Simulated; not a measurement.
# EuAsPt: parallel and opposed starts

Wanted: the moments of EuAsPt and the energy of each order that was tried.

Main program and level: unnamed code; PBE with U = 6 eV on Eu f; plane-wave spin-polarised DFT, collinear, default PAW files, self-consistent single point.

The experiments to compare with:

“Complex magnetic phase diagram in noncentrosymmetric EuPtAs” (2021, arxiv:2111.03879) reports for EuPtAs, tetragonal LaPtSi-type, by isothermal magnetisation (Pb-flux-grown single crystal, field-polarised state, 2 K): moment (saturated moment per Eu, field along c above 8.2 T) 7 μB [Field-polarised saturation moment along c, not the zero-field ordered moment of the …].

## 1. Starting point

The structure is tetragonal, space group I4_1md (No. 109). Conventional cell: a = 4.232 Å, b = 4.232 Å, c = 14.946 Å, α = 90.00°, β = 90.00°, γ = 90.00°. Eu has 6 As at 3.23 to 3.28 Å and 6 Pt at 3.24 to 3.27 Å nearest. Nearest to As lie 3 Pt at 2.46 to 2.47 Å and 6 Eu at 3.23 to 3.28 Å. Pt has 3 As at 2.46 to 2.47 Å and 6 Eu at 3.24 to 3.27 Å nearest. Farther neighbours are not listed.

## 2. Run 1 (ferro ++)

A self-consistent run from these starting moments shows which magnetic state they lead to.

All moments start parallel, the simplest order.

input.yaml

```yaml
crystal:
  lattice:
    - [-2.1158131556, 2.1158131556, 7.4732050028]
    - [2.1158131556, -2.1158131556, 7.4732050028]
    - [2.1158131556, 2.1158131556, -7.4732050028]
  atoms:
    - { symbol: Eu, position: [0.74953758, 0.74953758, 0.0], spin: 7.0 }
    - { symbol: Eu, position: [0.49953758, 0.99953758, 0.5], spin: 7.0 }
    - { symbol: As, position: [0.33150603, 0.33150603, 0.0] }
    - { symbol: As, position: [0.08150603, 0.58150603, 0.5] }
    - { symbol: Pt, position: [0.91603045, 0.41603045, 0.5] }
    - { symbol: Pt, position: [0.16603045, 0.16603045, 0.0] }
magnetization:
  spin_polarized: true
kpoints:
  mp_grid: { grid: [12, 12, 12] }
hamiltonian:
  xc: pbe
  hubbard: { sites: [{ species: Eu, l: f, u_eff: 6.0 }] }
scf:
  occupations: { method: fermi_dirac, width: 0.1 }
  lower_state_search: "off"
checkpoint:
  write: ground.run
  compress: false
  write_wavefunctions: false
  write_every: 100000
```

On the command line:

```bash
$ dft run input.yaml --threads 4 --pin off --max-ram 8192MiB --backend cpu --events-out ev --progress --plain --runs-dir out
```

Numbers of over 12 decimals in the logs are rounded to 6 here.

Output:

```text
basis.fft_grid_basis auto: the FFT boxes are laid along the combinations [[1, 0, 1], [0, 1, 1], [0, 0, 1]] of the cell's own vectors, 4.232, 4.232 and 8.050 Å long. The dense box has 30×30×54 points. Along the cell's own vectors, as sized, it would have 54×54×54, 3.24 times as many. Of the 8 symmetry operations that the crystal satisfies within crystal.symmetry.tolerance (time reversal apart; of a slab, those that ke [...]
Eu: projections on atomic orbitals take those of the free atom [Kr 4d10] 4f7 5s2 5p6 5d0 6s2, of charge +0.00 (hamiltonian.pseudopotentials.projection_atoms); the dataset's partial waves leave at most 1.0e-3 of an orbital's norm unspanned inside its sphere
As: projections on atomic orbitals take those of the free atom [Ar] 3d10 4s2 4p3, of charge +0.00 (hamiltonian.pseudopotentials.projection_atoms); the dataset's partial waves leave at most 1.7e-6 of an orbital's norm unspanned inside its sphere
Pt: projections on atomic orbitals take those of the free atom [Kr 4d10 4f14] 5s2 5p6 5d9 6s1, of charge +0.00 (hamiltonian.pseudopotentials.projection_atoms); the dataset's partial waves leave at most 9.1e-5 of an orbital's norm unspanned inside its sphere
Engine: dft, aarch64-unknown-linux-gnu
Pseudopotentials: kind: paw
Pseudopotential: Eu, paw, valence charge 17, recommended cutoff 420 eV (normal), Eu.paw
Pseudopotential: As, paw, valence charge 15, recommended cutoff 420 eV (normal), As.paw
Pseudopotential: Pt, paw, valence charge 18, recommended cutoff 420 eV (normal), Pt.paw
Functional definition: PBE
  parameter kappa = 0.804
  parameter beta = 0.066725
  exchange = pbe_x(kappa = kappa, mu = beta*pi^2/3)
  correlation = pbe_c(beta = beta)
Crystal: 6 atoms, lattice volume = 133.820 Å³
Basis set: ecut = 420 eV, 2585 PW (Γ), FFT grids on a1+a3, a2+a3, a3
Bands: 69, of which v1, the nominal top of the filled ones, is band 50 counted from 1 (49 counted from 0)
Symmetry: 8 space group operations
Space group: I41md (ITA 109), of the structure as read, at distance tolerance 5.1e-5 Å
Magnetic group: BNS 109.239 (UNI 899), of the structure as read, at distance tolerance 5.1e-5 Å
k-points: 163 of 1728 (time reversal used)
Non-local potential: Eu, projectors of the file, l = 0: 3, l = 1: 2, l = 2: 2, l = 3: 3
Non-local potential: As, projectors of the file, l = 0: 2, l = 1: 2, l = 2: 3, l = 3: 1
Non-local potential: Pt, projectors of the file, l = 0: 3, l = 1: 2, l = 2: 2, l = 3: 1
PAW form: soft (Blöchl's): semilocal exchange-correlation on the pseudo side does not see the compensation charge
PAW one-centre angular grid: Eu, 590 points (default); XC on 64 Gauss nodes
PAW one-centre angular grid: As, 590 points (default); XC on 64 Gauss nodes
PAW one-centre angular grid: Pt, 590 points (default); XC on 64 Gauss nodes
Initial density: superposition of atomic densities (chi_scale 0.1, normalization cell)
Starting moments: Σ|m| = 14 μB on 2 of 6 sites
Initial wavefunctions: pseudopotential atomic-orbital guess
Functional: x = pbe(κ = 0.804, μ = 0.219515), c = pbe(β = 0.066725)
SCF iter   1: F=—  HF=-52294.582309 eV  |F-HF|=—  |Δ(HF+E_count)|=         —  Δρ=2.52e-1 (↑2.52e-1 ↓1.91e-1)  dr2=1.41e1  dr2_m=5.89e1  M=14.759 μB ∫|m|=15.150 μB  β_m=1.00  ethr=3.10e-3  ⟨swp⟩=5.9  Hψ=75209  notcnv=0  defer=47
preconditioner: auto → Kerker (q_TF=auto, 2.599 Å⁻¹)  [metal: Δε(μ)=0.003 eV  Ē_g=10.970 eV  σ=0.100 eV  W_gap=0.01  n_scr=42 (ndim 8)  ℏωp=24.9 eV  f_vac=0.000  D(μ)=3.44/eV (n_scr^D=24)]
spin=Collinear: Kerker preconditioning applied to the charge; magnetization (m = ρ↑ − ρ↓) channel mixes plain (no charge-response kernel on spin).
SCF iter   2: F=—  HF=-52280.059084 eV  |F-HF|=—  |Δ(HF+E_count)|=    1.45e1  Δρ=4.72e-2 (↑4.72e-2 ↓2.31e-2)  dr2=2.54e0  dr2_m=1.16e0  M=14.205 μB ∫|m|=14.621 μB  β_m=1.00  ethr=3.10e-3  ⟨swp⟩=3.1  Hψ=53408  notcnv=0  defer=2099
SCF iter   3: F=—  HF=-52286.333122 eV  |F-HF|=—  |Δ(HF+E_count)|=    6.27e0  Δρ=1.26e-2 (↑1.26e-2 ↓6.63e-3)  dr2=3.91e-1  dr2_m=2.61e-2  M=14.051 μB ∫|m|=14.398 μB  β_m=1.00  ethr=2.54e-3  ⟨swp⟩=3.9  Hψ=51274  notcnv=0  defer=2216
SCF iter   4: F=—  HF=-52290.894932 eV  |F-HF|=—  |Δ(HF+E_count)|=    4.56e0  Δρ=4.95e-3 (↑4.95e-3 ↓4.72e-3)  dr2=1.30e-1  dr2_m=7.85e-3  M=13.996 μB ∫|m|=14.316 μB  β_m=1.00  ethr=3.91e-4  ⟨swp⟩=3.4  Hψ=42723  notcnv=0  defer=2229
SCF iter   5: F=—  HF=-52294.453060 eV  |F-HF|=—  |Δ(HF+E_count)|=    3.56e0  Δρ=2.78e-3 (↑2.78e-3 ↓2.73e-3)  dr2=1.31e-2  dr2_m=5.67e-3  M=13.985 μB ∫|m|=14.300 μB  β_m=0.30  ethr=1.30e-4  ⟨swp⟩=2.5  Hψ=42619  notcnv=0  defer=2274
Mixer restart at iter 5: flushing history
spin-set hold released at iteration 5 (site moments contracting): the magnetisation degrees of freedom join the quasi-Newton model from the next iteration; the mixer history was flushed
SCF iter   6: F=—  HF=-52295.652022 eV  |F-HF|=—  |Δ(HF+E_count)|=    1.20e0  Δρ=3.27e-3 (↑3.21e-3 ↓3.27e-3)  dr2=8.60e-3  dr2_m=1.06e-2  M=13.979 μB ∫|m|=14.290 μB  β_m=0.63  ethr=1.31e-5  ⟨swp⟩=2.5  Hψ=41297  notcnv=0  defer=2267
SCF iter   7: F=—  HF=-52297.037500 eV  |F-HF|=—  |Δ(HF+E_count)|=    1.39e0  Δρ=2.34e-3 (↑2.34e-3 ↓1.48e-3)  dr2=2.16e-3  dr2_m=4.30e-3  M=13.969 μB ∫|m|=14.273 μB  β_m=0.81  ethr=8.60e-6  ⟨swp⟩=3.5  Hψ=51250  notcnv=0  defer=2264
SCF iter   8: F=—  HF=-52297.041375 eV  |F-HF|=—  |Δ(HF+E_count)|=   3.87e-3  Δρ=3.64e-4 (↑2.56e-4 ↓3.64e-4)  dr2=5.39e-4  dr2_m=2.85e-5  M=13.975 μB ∫|m|=14.279 μB  β_m=0.85  ethr=2.16e-6  ⟨swp⟩=2.1  Hψ=34969  notcnv=0  defer=2252
SCF iter   9: F=—  HF=-52297.041563 eV  |F-HF|=—  |Δ(HF+E_count)|=   1.88e-4  Δρ=6.54e-4 (↑6.54e-4 ↓1.28e-4)  dr2=6.09e-4  dr2_m=1.37e-4  M=13.970 μB ∫|m|=14.276 μB  β_m=0.66  ethr=5.39e-7  ⟨swp⟩=2.0  Hψ=36989  notcnv=0  defer=2252
SCF iter  10: F=—  HF=-52297.041346 eV  |F-HF|=—  |Δ(HF+E_count)|=   2.17e-4  Δρ=1.89e-4 (↑1.89e-4 ↓8.87e-5)  dr2=1.14e-4  dr2_m=1.10e-5  M=13.973 μB ∫|m|=14.278 μB  β_m=0.83  ethr=5.39e-7  ⟨swp⟩=2.0  Hψ=26457  notcnv=0  defer=2249
SCF iter  11: F=—  HF=-52297.041327 eV  |F-HF|=—  |Δ(HF+E_count)|=   1.97e-5  Δρ=7.45e-5 (↑7.45e-5 ↓3.99e-5)  dr2=2.02e-5  dr2_m=1.33e-6  M=13.974 μB ∫|m|=14.279 μB  β_m=0.69  ethr=1.14e-7  ⟨swp⟩=2.0  Hψ=33976  notcnv=0  defer=2247
SCF iter  12: F=—  HF=-52297.041310 eV  |F-HF|=—  |Δ(HF+E_count)|=   1.63e-5  Δρ=1.78e-5 (↑1.78e-5 ↓1.62e-5)  dr2=1.27e-6  dr2_m=9.75e-8  M=13.975 μB ∫|m|=14.280 μB  β_m=0.84  ethr=2.02e-8  ⟨swp⟩=2.0  Hψ=35721  notcnv=0  defer=2247
SCF iter  13: F=—  HF=-52297.041311 eV  |F-HF|=—  |Δ(HF+E_count)|=   5.31e-7  Δρ=6.61e-6 (↑4.32e-6 ↓6.61e-6)  dr2=1.96e-7  dr2_m=5.69e-9  M=13.975 μB ∫|m|=14.280 μB  β_m=0.92  ethr=1.27e-9  ⟨swp⟩=2.0  Hψ=35061  notcnv=0  defer=2247
SCF iter  14: F=-52297.041311 eV  HF=-52297.041311 eV  |F-HF|=2.82e-9  |Δ(HF+E_count)|=   2.95e-8  Δρ=2.68e-6 (↑2.68e-6 ↓1.72e-6)  dr2=2.24e-8  dr2_m=2.23e-9  M=13.975 μB ∫|m|=14.280 μB  ethr=1.00e-10  ⟨swp⟩=12.2  Hψ=90993  notcnv=0
SCF 1 converged in 14 iterations: F = -52297.041311 eV  dr2 = 2.24e-8
  greatest PAW one-centre occupation: 1.000 electrons in one spin orbital (limit 2), on the Eu atom at site 0 (counted from 0), in its partial waves of l = 0
SCF converged after 14 iterations
Magnetization: 13.9746 μB (56.9873 up, 43.0127 down)
Absolute magnetization: 14.2767 μB (∫|ρ↑−ρ↓|, with the PAW one-centre terms)
Spin contamination: 0.1472 ħ² per cell (⟨S²⟩ above its minimum at these occupations)
Per-site moments (μB) at R_I (Å): [(6.894469, 1.333740), (6.894469, 1.333740), (-0.029146, 1.016516), (-0.029146, 1.016516), (-0.036279, 1.016516), (-0.036279, 1.016516)]
Free energy (F): -52297.041311 eV
Harris-Foulkes:  -52297.041311 eV  (|F-HF|=2.82e-9)
Internal energy: -52296.959239 eV  (E = F + TS)
E sigma→0 (E₀):  -52297.000275 eV
Entropy (-TS):   -0.082072 eV (-13.679 meV/atom)
Fermi energy:    14.184981 eV
--- Per-component energies (eV) ---
  E_band       = -840.030215
  E_kinetic    = 2193.786014
  E_local      = -10986.316322  (includes V_loc(G=0)·N_el)
  E_nonlocal   = 16.938817
  E_hartree    = 4861.811599
  E_xc         = -1039.977136
  E_vxc        = -1174.793287  (∫ρ·V_xc dr)
  E_hubbard    = 0.368368  (on-site DFT+U / exact-exchange correction)
  E_vhub       = -41.068111  (the Hubbard potential's part of the band-sum identity)
  E_paw        = -35363.763197  (= ΣΔE_a)
  E_vpaw       = -572.195020  (= ΣTr[D̂ρ^β])
  E_aug_tail   = 0.000388  (compensation charges beyond the density's cutoff)
  E_ewald      = -11979.807769
  E_smearing   = -0.082072  (= −TS)
  E_closure    = -0.000000  (closes the sum)
  Σ components = -52297.041311   (vs F -52297.041311, Δ=0.00e0)
Occupation matrices written to <dir>
```

Wall time 1.9 min (4 threads of Arm Neoverse V2, shared host); peak memory 2.5 GiB.

Site moment by atom:

```csv
atom,site moment (μB)
Eu1,6.89
Eu2,6.89
As3,-0.03
As4,-0.03
Pt5,-0.04
Pt6,-0.04
```

The run ends ferromagnetic, with moments up to 6.89 μB.

## 3. Run 2 (antiferro q=(0,1/2,0) +−+−)

Wavevectors q are in fractions of the reciprocal vectors of the first cell as typed.

Now an order with opposed moments, at the same cutoff and smearing.

The cell is doubled to 12 atoms to hold this order.

input.yaml, the sections that differ from step 2:

```yaml
crystal:
  lattice:
    - [-2.1158131556, 2.1158131556, 7.4732050028]
    - [4.2316263112, -4.2316263112, 14.9464100056]
    - [2.1158131556, 2.1158131556, -7.4732050028]
  atoms:
    - { symbol: Eu, position: [0.74953758, 0.37476879, 0.0], spin: 7.0 }
    - { symbol: Eu, position: [0.74953758, 0.87476879, 0.0], spin: -7.0 }
    - { symbol: Eu, position: [0.49953758, 0.49976879, 0.5], spin: 7.0 }
    - { symbol: Eu, position: [0.49953758, 0.99976879, 0.5], spin: -7.0 }
    - { symbol: As, position: [0.33150603, 0.165753015, 0.0] }
    - { symbol: As, position: [0.33150603, 0.665753015, 0.0] }
    - { symbol: As, position: [0.08150603, 0.290753015, 0.5] }
    - { symbol: As, position: [0.08150603, 0.790753015, 0.5] }
    - { symbol: Pt, position: [0.91603045, 0.208015225, 0.5] }
    - { symbol: Pt, position: [0.91603045, 0.708015225, 0.5] }
    - { symbol: Pt, position: [0.16603045, 0.083015225, 0.0] }
    - { symbol: Pt, position: [0.16603045, 0.583015225, 0.0] }
kpoints:
  mp_grid: { grid: [12, 6, 12] }
# magnetization, hamiltonian, scf, checkpoint: as in step 2
```

Output:

```text
Error: checkpoint.write: ground.run already holds an earlier run's record — point checkpoint.write elsewhere, resume that run or, if it is complete, take its recorded result, or move the directory away; unasked, a fresh run replaces only a completed run, and never one that it reads
`dft run` on that run's directory resumes the run, reports it if it is complete, or says why it cannot. `--resume` on an input does so where the record shows the same inputs, and else moves that run aside where it may
```

Run time: 0.52 s. Hardware: 4 threads; peak memory 0.26 GiB.

The program refused the input before any cycle.

The program's message: “Error: checkpoint.write: ground.run already holds an earlier run's record — point checkpoint.write elsewhere, resume that run or, if it is complete, take its recorded result, or move the directory awa …”

The program's reason: checkpoint.write: ground.run already holds an earlier run's record — point checkpoint.write elsewhere, resume that run or, if it is complete, take its recorded result, or move the directory away.

## 4. Order 3, typed as antiferro q=(0,0,1/2) +−+−

This order needs a doubled cell of 12 atoms.

input.yaml, the sections that differ from step 3:

```yaml
crystal:
  lattice:
    - [-2.1158131556, 2.1158131556, 7.4732050028]
    - [2.1158131556, -2.1158131556, 7.4732050028]
    - [4.2316263112, 4.2316263112, -14.9464100056]
  atoms:
    - { symbol: Eu, position: [0.74953758, 0.74953758, 0.0], spin: 7.0 }
    - { symbol: Eu, position: [0.74953758, 0.74953758, 0.5], spin: -7.0 }
    - { symbol: Eu, position: [0.49953758, 0.99953758, 0.25], spin: 7.0 }
    - { symbol: Eu, position: [0.49953758, 0.99953758, 0.75], spin: -7.0 }
    - { symbol: As, position: [0.33150603, 0.33150603, 0.0] }
    - { symbol: As, position: [0.33150603, 0.33150603, 0.5] }
    - { symbol: As, position: [0.08150603, 0.58150603, 0.25] }
    - { symbol: As, position: [0.08150603, 0.58150603, 0.75] }
    - { symbol: Pt, position: [0.91603045, 0.41603045, 0.25] }
    - { symbol: Pt, position: [0.91603045, 0.41603045, 0.75] }
    - { symbol: Pt, position: [0.16603045, 0.16603045, 0.0] }
    - { symbol: Pt, position: [0.16603045, 0.16603045, 0.5] }
kpoints:
  mp_grid: { grid: [12, 12, 6] }
# magnetization, hamiltonian, scf, checkpoint: as in step 3
```

Output:

```text
Eu: projections on atomic orbitals take those of the free atom [Kr 4d10] 4f7 5s2 5p6 5d0 6s2, of charge +0.00 (hamiltonian.pseudopotentials.projection_atoms); the dataset's partial waves leave at most 1.0e-3 of an orbital's norm unspanned inside its sphere
As: projections on atomic orbitals take those of the free atom [Ar] 3d10 4s2 4p3, of charge +0.00 (hamiltonian.pseudopotentials.projection_atoms); the dataset's partial waves leave at most 1.7e-6 of an orbital's norm unspanned inside its sphere
[...]
with nothing else changed it takes a maximum of at least 9.06 GiB, with nothing to spare, and 9.96 GiB leaves up to a tenth: --max-ram 9.96GiB where that set the maximum, else more of the term that did, and with no share typed, where 9.96 GiB is over 0.88 of the host's memory or its container's limit, a share of 0.88 or more that holds the maximum too (--max-ram-frac F), where one does; The budget is ten elevenths of [...]
```

It took 9.4 s on 4 threads; peak memory 3.4 GiB.

The program refused the input before any cycle.

The program's message: “Error: memory limit exceeded: the `cold-start seed` phase needs 9.05 GiB against the run's memory maximum of 8.00 GiB; largest carriers: wavefunctions 5.55 GiB, hubbard atomic tables 2.92 GiB, unmodel …”

The program's reason: memory limit exceeded: the `cold-start seed` phase needs 9.05 GiB against the run's memory maximum of 8.00 GiB.

## 5. Order 4, typed as antiferro +−

The density is converged from the given moments; the state reached depends on that start.

input.yaml, the sections that differ from step 4:

```yaml
crystal:
  lattice:
    - [-2.1158131556, 2.1158131556, 7.4732050028]
    - [2.1158131556, -2.1158131556, 7.4732050028]
    - [2.1158131556, 2.1158131556, -7.4732050028]
  atoms:
    - { symbol: Eu, position: [0.74953758, 0.74953758, 0.0], spin: 7.0 }
    - { symbol: Eu, position: [0.49953758, 0.99953758, 0.5], spin: -7.0 }
    - { symbol: As, position: [0.33150603, 0.33150603, 0.0] }
    - { symbol: As, position: [0.08150603, 0.58150603, 0.5] }
    - { symbol: Pt, position: [0.91603045, 0.41603045, 0.5] }
    - { symbol: Pt, position: [0.16603045, 0.16603045, 0.0] }
kpoints:
  mp_grid: { grid: [12, 12, 12] }
# magnetization, hamiltonian, scf, checkpoint: as in step 4
```

Output:

```text
[...]
Crystal: 6 atoms, lattice volume = 133.820 Å³
Basis set: ecut = 420 eV, 2585 PW (Γ), FFT grids on a1+a3, a2+a3, a3
Bands: 69, of which v1, the nominal top of the filled ones, is band 50 counted from 1 (49 counted from 0)
Symmetry: 4 space group operations
[...]
k-points: 280 of 1728 (time reversal used)
[...]
Per-site moments (μB) at R_I (Å): [(6.898103, 1.333740), (-6.898093, 1.333740), (-0.00765875, 1.016516), (0.00765916, 1.016516), (0.00911248, 1.016516), (-0.00911197, 1.016516)]
Free energy (F): -52297.041568 eV
[...]
Internal energy: -52296.959658 eV  (E = F + TS)
E sigma→0 (E₀):  -52297.000613 eV
Entropy (-TS):   -0.081910 eV (-13.652 meV/atom)
Fermi energy:    14.187862 eV
[...]
Occupation matrices written to <dir>
[key lines of the parts left out:]
SCF converged after 15 iterations
Magnetization: 0.0000 μB (50.0000 up, 50.0000 down)
```

Wall time 3.2 min (4 threads); peak memory 4 GiB.

The run ends antiferromagnetic, with moments up to 6.90 μB.

(Continued in part 2 of 2.)

[Logs and program files are shortened in this print: banners, set-up blocks, solver, clock and traceback lines can be left out without a mark of their own.]

[Logs are printed without paths, hosts, clocks, repeated set-up lines and the standing remarks that a program may print on its own settings, such as how far it seeks lower states.]

[Hosts, paths, dates, database ids (printed as entryN), source tags and the programs' standing remarks are cut or masked in the printed files.]

[Where a cell is said to come from a database of computed structures, the database is the Materials Project.]
